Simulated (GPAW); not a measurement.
# Ni K-edge XANES of CaNi2P2 (I4/mmm), part 2 of 3

What does one-electron theory with a core hole give for the Ni K edge of CaNi2P2 (I4/mmm)?

GPAW 26.7.0; X-ray absorption from dipole matrix elements to empty bands, plane-wave PAW LDA.

So far. Step 2 (Ground state of the crystal): The mesh shows no gap, so the system is treated as a metal and the core electron is put at the Fermi level (neutral cell).

## Step 4: Spectrum with XCH, Ni atom 1

The holes are 5.4 Å apart. In GPAW the data set carries the hole's charge, so charge=0 means a charged cell and charge=-1 a neutral one. The excited electron is kept in the cell, where it fills the lowest empty states and screens the hole. After the field has converged, empty bands are computed with the density fixed and the dipole matrix elements are summed.

The absorber has 4 P at 2.27 Å (tetrahedral, site symmetry -4m2).

Input file xas.py:

```python
import numpy as np
from ase import Atoms
from ase.parallel import parprint, paropen
from gpaw import GPAW, PW, FermiDirac, Mixer, MixerDif, setup_paths
from gpaw.test import gen
setup_paths.insert(0, '.')
gen('Ni', name='fch1s', xcname='LDA', corehole=(1, 0, 1), write_xml=True)
from gpaw.mpi import world
world.barrier()

atoms = Atoms('Ni4Ca2P4',
    cell=[[-1.94465983, 1.94465983, 4.65563127],
     [1.94465983, -1.94465983, 4.65563127],
     [3.88931967, 3.88931967, 0]],
    scaled_positions=[[0, 0.5, 0.25],
     [0.5, 0, 0.75],
     [0.5, 0, 0.25],
     [0, 0.5, 0.75],
     [0, 0, 0],
     [0.5, 0.5, 0.5],
     [0.37561147, 0.37561147, 0],
     [0.87561147, 0.87561147, 0.5],
     [0.62438853, 0.62438853, 0],
     [0.12438853, 0.12438853, 0.5]],
    magmoms=[2.0, 2.0, 2.0, 2.0, 0.0, 0.0, 0.0, 0.0, 0.0, 0.0],
    pbc=True)
atoms.calc = calc = GPAW(legacy_gpaw=True, mode=PW(430, force_complex_dtype=True), xc='LDA', setups={0: 'fch1s'},
    kpts={'size': (4, 4, 3), 'gamma': True}, occupations=FermiDirac(0.1),
    charge=-1, mixer=MixerDif(0.05, 8, 50), maxiter=150,
    convergence={'density': 0.0001, 'eigenstates': 1e-6}, txt='scf.txt')
energy = atoms.get_potential_energy() + calc.get_reference_energy()
ef = calc.get_fermi_level()
out = dict(energy=energy, fermi=ef, forces=atoms.get_forces().tolist(), magmoms=atoms.get_magnetic_moments().tolist())
parprint(f'all-electron energy {energy:.4f} eV, Fermi level {ef:.4f} eV')
ev = np.array([[calc.get_eigenvalues(k, s) for k in range(len(calc.get_ibz_k_points()))] for s in range(calc.get_number_of_spins())])
out['homo'], out['lumo'], out['counts'] = ev[ev < ef].max(), ev[ev > ef].min(), sorted(set((ev < ef).sum((0, 2)).tolist()))
out['filled'] = (ev[:, 0] < ef).sum(1).tolist()

from ase.units import Ha
from gpaw.xas import dipole_matrix_elements
nb = int(calc.get_number_of_electrons() / 2) + 107
top, nb = nb, nb + 8 + nb // 12
nscf = calc.fixed_density(kpts={'size': (4, 4, 4), 'gamma': True}, nbands=nb,
    convergence={'bands': top, 'eigenstates': 5e-3}, maxiter=60, txt='nscf.txt')
cell = atoms.cell.array
ops = [cell.T @ U.T @ np.linalg.inv(cell.T) for U in nscf.wfs.kd.symmetry.op_scc]
E = np.arange(-6, 34, 0.1)
fwhm = np.interp(E, [4, 25], [1.44, 3.5])
Y, X, zero, highest = 0, 0, 1e9, 1e9
for spin in range(nscf.get_number_of_spins()):
    wfs = nscf.wfs
    mine = wfs.bd.get_slice()  # this rank's bands
    A = dipole_matrix_elements(wfs.setups[0])
    eps = np.zeros((wfs.kd.nibzkpts, nb))
    d = np.zeros((3, A.shape[1], wfs.kd.nibzkpts, nb), complex)
    for kpt in wfs.kpt_u:
        if kpt.s == spin and 0 in kpt.P_ani:
            eps[kpt.k, mine] = kpt.eps_n * Ha
            d[:, :, kpt.k, mine] = (kpt.weight * wfs.nspins / 2) ** 0.5 * np.inner(A, kpt.P_ani[0])
    world.sum(eps)
    world.sum(d)
    T = np.einsum('amkn,bmkn->abkn', d, d.conj()).real
    T = sum(np.einsum('ai,ijkn,bj->abkn', R, T, R) for R in ops) / len(ops)
    empty = eps > ef
    zero, highest = min(zero, eps[empty].min()), min(highest, eps[:, top - 1].min())
    lines = [(eps, T, empty)] if spin == 0 else lines + [(eps, T, empty)]
for eps, T, empty in lines:
    f = np.einsum('aakn->akn', T).reshape(3, -1)
    x = eps.ravel() - zero
    w = np.interp(x, E, fwhm) / 2.35482
    g = np.exp(-0.5 * ((E[:, None] - x) / w) ** 2) / (w * (2 * np.pi) ** 0.5)
    Y = Y + (f * empty.ravel()) @ g.T
    X = X + (f * ~empty.ravel()) @ g.T
out.update(E=E.round(2).tolist(), xas=Y.tolist(), xes=X.tolist(), zero=zero, valid=highest - zero, nk=len(eps), nb=nb)
for i in range(0, len(E), 10):
    parprint(f'{E[i]:7.2f}', *(f'{v:10.3e}' for v in Y[:, i]))
import json
with paropen('out.json', 'w') as f:
    json.dump(out, f)
```

Launch:

```console
> OMP_NUM_THREADS=1 mpirun -n 4 gpaw python xas.py
```

Numbers of over 12 decimals in the logs are rounded to 6 here.

The program printed:

```text
Input parameters:
  charge: -1
  convergence: {density: 0.0001,
                eigenstates: 1e-06}
  kpts: {gamma: True,
         size: (4, 4, 3)}
  maxiter: 150
  mixer: {backend: pulay,
          beta: 0.05,
          method: difference,
          nmaxold: 8,
          weight: 50}
  mode: {ecut: 430.0,
         force_complex_dtype: True,
         name: pw}
  occupations: {fixmagmom: False,
                name: fermi-dirac,
                width: 0.1}
  setups: {0: fch1s}

Initialize ...

[... PAW data sets ...]

Reference energy: -230869.244771  # eV

Spin-polarized calculation.
Initial magnetic moment: 8.000000

[... convergence settings ...]
Symmetries present (total): 2
  [... symmetry matrices ...]

48 k-points: 4 x 4 x 3 Monkhorst-Pack grid + [1/8,1/8,0.000000]
20 k-points in the irreducible part of the Brillouin zone
       k-points in crystal coordinates                weights
   0:     0.00000000    0.00000000    0.00000000          1/48
   1:     0.00000000    0.00000000    0.33333333          2/48
   2:     0.00000000    0.25000000    0.00000000          2/48
   3:     0.00000000    0.25000000    0.33333333          4/48
   4:     0.00000000    0.50000000    0.00000000          1/48
   5:     0.00000000    0.50000000    0.33333333          2/48
   6:     0.25000000   -0.25000000    0.00000000          2/48
   7:     0.25000000   -0.25000000    0.33333333          4/48
   8:     0.25000000    0.00000000    0.00000000          2/48
   9:     0.25000000    0.00000000    0.33333333          4/48
          ...
  19:     0.50000000    0.50000000    0.33333333          2/48

Wave functions: Plane wave expansion
  Cutoff energy: 430.000 eV
  Number of coefficients (min, max): 2838, 2862
  Pulay-stress correction: 0.000000 eV/Ang^3 (de/decut=0.000000)
  Using FFTW library
  Wavefunction extrapolation:
    Improved wavefunction reuse through dual PAW basis

Occupation numbers: Fermi-Dirac:
  width: 0.1000  # eV

Eigensolver
   Davidson(niter=2)

Densities:
  Coarse grid: 27*27*27 grid
  Fine grid: 54*54*54 grid
  Total Charge: 0.000000

Density mixing:
  Method: difference
  Backend: pulay
  Linear mixing parameter: 0.05
  old densities: 8
  Width of damping distribution: 1.1
  Damping of long wavelength oscillations: 50

[... Hamiltonian set-up ...]
Number of atoms: 10
Number of atomic orbitals: 74
Number of bands in calculation: 72
Number of valence electrons: 105
Bands to converge: occupied

... initialized

Initializing position-dependent things.

Density initialized from atomic densities
Creating initial wave functions:
  72 bands from LCAO basis set

             P

       P     Ca

              Ni
       PNi        Ni
            Ni
             P

       Ca

Atomic positions and initial magnetic moments

Positions:
   0 Ni     1.944660    0.000000    2.327816    ( 0.0000,  0.0000,  2.0000)
   1 Ni     1.944660    3.889320    2.327816    ( 0.0000,  0.0000,  2.0000)
   2 Ni     0.000000    1.944660    2.327816    ( 0.0000,  0.0000,  2.0000)
   3 Ni     3.889320    1.944660    2.327816    ( 0.0000,  0.0000,  2.0000)
   4 Ca     0.000000    0.000000    0.000000    ( 0.0000,  0.0000,  0.0000)
   5 Ca     1.944660    1.944660    4.655631    ( 0.0000,  0.0000,  0.0000)
   6 P     -0.000000    0.000000    3.497417    ( 0.0000,  0.0000,  0.0000)
   7 P      1.944660    1.944660    8.153048    ( 0.0000,  0.0000,  0.0000)
   8 P      0.000000   -0.000000    5.813846    ( 0.0000,  0.0000,  0.0000)
   9 P      1.944660    1.944660    1.158214    ( 0.0000,  0.0000,  0.0000)

Unit cell:
           periodic     x           y           z      points  spacing
  1. axis:    yes   -1.944660    1.944660    4.655631    27     0.1754
  2. axis:    yes    1.944660   -1.944660    4.655631    27     0.1754
  3. axis:    yes    3.889320    3.889320    0.000000    27     0.2037

  Lengths:   5.407246   5.407246   5.500329
[...]
iter:  15  -116.285143c  -4.78  -3.64    -0.0068
iter:  16  -116.284907c  -5.66  -3.88    -0.0070
iter:  17  -116.284898c  -5.80  -3.94    -0.0072
iter:  18  -116.284889c  -6.48c -3.99    -0.0073
iter:  19  -116.284874c  -6.03c -4.23c   -0.0072

Converged after 19 iterations.

Dipole moment: (-0.079078, -0.079078, -0.000000) |e|*Ang

Total magnetic moment: (0.000000, 0.000000, -0.007249)
Local magnetic moments:
   0 Ni ( 0.000000,  0.000000, -0.009233)
   1 Ni ( 0.000000,  0.000000, -0.000216)
   2 Ni ( 0.000000,  0.000000,  0.000179)
   3 Ni ( 0.000000,  0.000000,  0.000051)
   4 Ca ( 0.000000,  0.000000,  0.000109)
   5 Ca ( 0.000000,  0.000000,  0.000109)
   6 P  ( 0.000000,  0.000000,  0.000423)
   7 P  ( 0.000000,  0.000000,  0.000423)
   8 P  ( 0.000000,  0.000000,  0.000423)
   9 P  ( 0.000000,  0.000000,  0.000423)

Energy contributions relative to reference atoms: (reference = -230869.244771)

Kinetic:       +111.381938
Potential:      -88.429592
External:        +0.000000
XC:            -137.616625
Entropy (-ST):   -0.124842
Local:           -1.558173
SIC:             +0.000000
--------------------------
Free energy:   -116.347295
Extrapolated:  -116.284874

Spin contamination: 0.008165 electrons
Showing only first 2 kpts
                      Up                     Down
 Kpt  Band  Eigenvalues  Occupancy  Eigenvalues  Occupancy
  0    50      8.01292    0.99987      8.00949    0.99988
  0    51      8.16494    0.99941      8.16291    0.99942
  0    52      9.09571    0.13362      9.09262    0.13723
  0    53      9.17886    0.06292      9.17743    0.06377

  1    50      7.92493    0.99995      7.92333    0.99995
  1    51      8.13741    0.99955      8.13416    0.99957
  1    52      8.29263    0.99790      8.29189    0.99791
  1    53      8.53007    0.97784      8.52883    0.97811

Fermi level: 8.90877

No gap
No difference between direct/indirect transitions

Forces in eV/Ang:
  0 Ni   -0.00000   -0.00000    0.00000
  1 Ni    0.00001    0.00001    0.00000
  2 Ni   -0.00001   -0.00001    0.00000
  3 Ni    0.00001    0.00001    0.00000
  4 Ca   -0.04272   -0.04272    0.00000
  5 Ca    0.04272    0.04272    0.00000
  6 P    -0.61554    0.01299    0.14200
  7 P     0.61554   -0.01299    0.14199
  8 P     0.01299   -0.61554   -0.14200
  9 P    -0.01299    0.61554   -0.14199
Scalar-relativistic atomic LDA calculation for Ni (Nickel, Z=28)
Core hole in 1s state (1s occupation: 1.0)
600 radial gridpoints.
|------------------------------------------------|
|------------------------------------------------|
[... the atom generator's iteration count ...]

Energy contributions:
-------------------------
Kinetic:    +1223.879998
XC:           -53.069850
Potential:  -2381.487479
-------------------------
Total:      -1210.677332

state      eigenvalue         ekin         rmax
-----------------------------------------------
1s^1.0 :  -313.251645   396.006150        0.035
2s^2.0 :   -38.906168    76.597504        0.200
2p^6.0 :   -34.441347    76.049442        0.159
3s^2.0 :    -4.869961    17.150216        0.620
3p^6.0 :    -3.433483    15.489639        0.618
3d^8.0 :    -0.952222    10.900287        0.583
4s^2.0 :    -0.570148     1.970813        1.987
4p^0.0 :    -0.336120     1.272665        2.418
-----------------------------------------------
(units: Bohr and Hartree)

Generating PAW setup
Kinetic energy of the core from tauc = 1048.795935
Cutoffs:
rc(s)=2.200
rc(p)=2.280
rc(d)=2.150
rc(vbar)=2.220
rc(comp)=2.180
rc(nct)=2.280

Kinetic energy of the core states: 1039.798244
Charge: 1.0
Core electrons: 11.0
Valence electrons: 16.0
Pseudo-core charge: 0.029719
Shape function alpha=2.104
Pseudo-electron charge 3.652668
state    eigenvalue         norm
--------------------------------
4s(2) :    -0.570148     1.118509
*s    :     0.429852
3p(6) :    -3.433483     0.035119
4p(0) :    -0.336120     1.018635
3d(8) :    -0.952222     0.146902
*d    :     0.047778
--------------------------------

Diagonalizing with gridspacing h=0.050

state   all-electron     PAW
-------------------------------
4s:      -0.570148    -0.570533
3p:      -3.433483    -3.434132
3d:      -0.952222    -0.952912
*f:                   -0.019534
-------------------------------
all-electron energy -230985.5296 eV, Fermi level 8.9088 eV
  -6.00  7.942e-30  7.942e-30  8.106e-30
  -5.00  2.257e-23  2.257e-23  2.477e-23
  -4.00  4.521e-18  4.521e-18  5.338e-18
  -3.00  6.458e-14  6.458e-14  8.239e-14
  -2.00  6.759e-11  6.759e-11  9.405e-11
  -1.00  5.639e-09  5.639e-09  8.489e-09
  -0.00  5.244e-08  5.244e-08  6.895e-08
[...]
31.00  4.969e-07  4.969e-07  4.830e-07
  32.00  4.107e-07  4.107e-07  4.444e-07
  33.00  3.506e-07  3.506e-07  4.056e-07
```

Run time: 82 s. Hardware: 4 MPI ranks of AMD EPYC 9R45 (Zen 5), shared host; peak memory 0.63 GiB.

The Ni K spectrum, Ni atom 1, excited-electron core hole (neutral cell) (energy from the lowest empty level; intensity scaled to a mean of 1 over the first 20 eV; polarised curves are means over the symmetry-equivalent atoms):

| E (eV) | isotropic | ε ⊥ c | ε ∥ c |
| --- | --- | --- | --- |
| -2.00 | 0.00 | 0.00 | 0.00 |
| -1.25 | 0.01 | 0.01 | 0.01 |
| -0.50 | 0.08 | 0.07 | 0.10 |
| 0.25 | 0.23 | 0.22 | 0.25 |
| 1.00 | 0.35 | 0.39 | 0.25 |
| 1.75 | 0.36 | 0.39 | 0.29 |
| 2.50 | 0.43 | 0.38 | 0.53 |
| 3.25 | 0.69 | 0.65 | 0.77 |
| 4.00 | 0.82 | 0.83 | 0.79 |
| 4.75 | 0.76 | 0.78 | 0.73 |
| 5.50 | 0.69 | 0.71 | 0.64 |
| 6.25 | 0.83 | 0.90 | 0.71 |
| 7.00 | 1.07 | 1.10 | 1.02 |
| 7.75 | 1.23 | 1.13 | 1.43 |
| 8.50 | 1.29 | 1.15 | 1.55 |
| 9.25 | 1.20 | 1.15 | 1.31 |
| 10.00 | 1.13 | 1.17 | 1.03 |
| 10.75 | 1.09 | 1.20 | 0.88 |
| 11.50 | 1.09 | 1.19 | 0.89 |
| 12.25 | 1.18 | 1.23 | 1.09 |
| 13.00 | 1.37 | 1.36 | 1.40 |
| 13.75 | 1.49 | 1.44 | 1.58 |
| 14.50 | 1.43 | 1.35 | 1.58 |
| 15.25 | 1.31 | 1.20 | 1.52 |
| 16.00 | 1.22 | 1.12 | 1.42 |
| 16.75 | 1.18 | 1.13 | 1.29 |
| 17.50 | 1.15 | 1.16 | 1.13 |
| 18.25 | 1.12 | 1.19 | 0.99 |
| 19.00 | 1.08 | 1.18 | 0.89 |
| 19.75 | 1.03 | 1.14 | 0.81 |
| 20.50 | 0.99 | 1.09 | 0.78 |
| 21.25 | 0.96 | 1.05 | 0.79 |
| 22.00 | 0.98 | 1.05 | 0.84 |
| 22.75 | 1.00 | 1.05 | 0.90 |
| 23.50 | 1.01 | 1.03 | 0.97 |
| 24.25 | 1.01 | 1.00 | 1.03 |
| 25.00 | 1.03 | 0.99 | 1.10 |
| 25.75 | 1.10 | 1.06 | 1.20 |
| 26.50 | 1.24 | 1.19 | 1.32 |
| 27.25 | 1.39 | 1.36 | 1.45 |
| 28.00 | 1.54 | 1.54 | 1.56 |
| 28.75 | 1.66 | 1.67 | 1.62 |
| 29.50 | 1.70 | 1.74 | 1.61 |
| 30.25 | 1.64 | 1.68 | 1.56 |
| 31.00 | 1.51 | 1.52 | 1.48 |
| 31.75 | 1.34 | 1.32 | 1.39 |

Main maxima below 30 eV (height): 4.0 eV (0.82), 8.4 eV (1.29), 13.8 eV (1.49) and 29.4 eV (1.70). A K edge sees empty p states, which here mix into the lowest empty bands, so that weight starts at the zero.

The total-energy difference is 8312.13 eV. The tabulated edge of the element is 8333 eV. The functional leaves an error in such absolute values: in the free atom LDA prices this hole 17.6 eV below PBE (computed apart), and PBE is itself good to a few eV.

## Step 5: Spectrum with FCH, Ni atom 1

The holes are 5.4 Å apart. In GPAW the data set carries the hole's charge, so charge=0 means a charged cell and charge=-1 a neutral one. The excited electron is left out and a uniform background balances the charge. After the field has converged, empty bands are computed with the density fixed and the dipole matrix elements are summed.

Changed against the first core-hole run: core hole to FCH.

Changes to xas.py since step 4:

```diff
@@ -28,3 +28,3 @@
     kpts={'size': (4, 4, 3), 'gamma': True}, occupations=FermiDirac(0.1),
-    charge=-1, mixer=MixerDif(0.05, 8, 50), maxiter=150,
+    charge=0, mixer=MixerDif(0.05, 8, 50), maxiter=150,
     convergence={'density': 0.0001, 'eigenstates': 1e-6}, txt='scf.txt')
```

The program printed:

```text
Input parameters:
  convergence: {density: 0.0001,
                eigenstates: 1e-06}
  kpts: {gamma: True,
         size: (4, 4, 3)}
  maxiter: 150
  mixer: {backend: pulay,
          beta: 0.05,
          method: difference,
          nmaxold: 8,
          weight: 50}
  mode: {ecut: 430.0,
         force_complex_dtype: True,
         name: pw}
  occupations: {fixmagmom: False,
                name: fermi-dirac,
[...]
4s:      -0.570148    -0.570533
3p:      -3.433483    -3.434132
3d:      -0.952222    -0.952912
*f:                   -0.019534
-------------------------------
all-electron energy -230994.2606 eV, Fermi level 8.5534 eV
  -6.00  1.091e-29  1.091e-29  3.205e-29
  -5.00  2.960e-23  2.960e-23  8.304e-23
  -4.00  5.651e-18  5.651e-18  1.510e-17
  -3.00  7.719e-14  7.719e-14  1.953e-13
[...]
32.00  4.432e-07  4.432e-07  4.613e-07
  33.00  3.695e-07  3.695e-07  4.223e-07
[key lines of the parts left out:]
Converged after 18 iterations.
Dipole moment: (-0.070319, -0.070319, -0.000000) |e|*Ang
Free energy:   -125.082334
Fermi level: 8.55338
```

Elapsed: 81 s, on 4 MPI ranks; peak memory 0.62 GiB; 5.4 min of CPU time.

| E (eV) | first run | this run |
| --- | --- | --- |
| -2.0 | 0.00 | 0.00 |
| -1.0 | 0.02 | 0.03 |
| 0.0 | 0.18 | 0.21 |
| 1.0 | 0.35 | 0.35 |
| 2.0 | 0.36 | 0.36 |
| 3.0 | 0.60 | 0.47 |
| 4.0 | 0.82 | 0.81 |
| 5.0 | 0.72 | 0.79 |
| 6.0 | 0.76 | 0.71 |
| 7.0 | 1.07 | 0.96 |
| 8.0 | 1.27 | 1.21 |
| 9.0 | 1.24 | 1.30 |
| 10.0 | 1.13 | 1.18 |
| 11.0 | 1.08 | 1.11 |
| 12.0 | 1.13 | 1.10 |
| 13.0 | 1.37 | 1.28 |
| 14.0 | 1.48 | 1.49 |
| 15.0 | 1.34 | 1.43 |
| 16.0 | 1.22 | 1.28 |
| 17.0 | 1.17 | 1.20 |
| 18.0 | 1.13 | 1.17 |
| 19.0 | 1.08 | 1.12 |
| 20.0 | 1.02 | 1.06 |
| 21.0 | 0.97 | 1.00 |
| 22.0 | 0.98 | 0.98 |
| 23.0 | 1.01 | 1.01 |
| 24.0 | 1.01 | 1.02 |
| 25.0 | 1.03 | 1.02 |
| 26.0 | 1.14 | 1.09 |
| 27.0 | 1.34 | 1.27 |
| 28.0 | 1.54 | 1.48 |
| 29.0 | 1.68 | 1.66 |
| 30.0 | 1.67 | 1.71 |
| 31.0 | 1.51 | 1.60 |
| 32.0 | 1.29 | 1.39 |

Against the first run the r.m.s. difference is 5 %. The highest intensity below 24 eV goes from 13.8 eV (1.49) to 14.3 eV (1.50).

The photon energy of the zero moves by -0.17 eV.

(Part 2 of 3 ends here.)

[Banner, clock and machine lines of the logs are left out without a mark of their own.]

[Logs are printed without paths, hosts, clocks, repeated set-up lines and the standing remarks that a program may print on its own settings, such as how far it seeks lower states.]

[Hosts, paths, dates, database ids (printed as entryN), source tags and the programs' standing remarks are cut or masked in the printed files.]

[Lists of maxima count a maximum above −3 eV only where it reaches 4 % of the highest in the window and stands out from its surroundings by 2 % of it (1.5 % where it reaches 55 %); shoulders and weaker maxima are passed over, and of the rest the first, up to two pre-edge ones and the few strongest are named.]
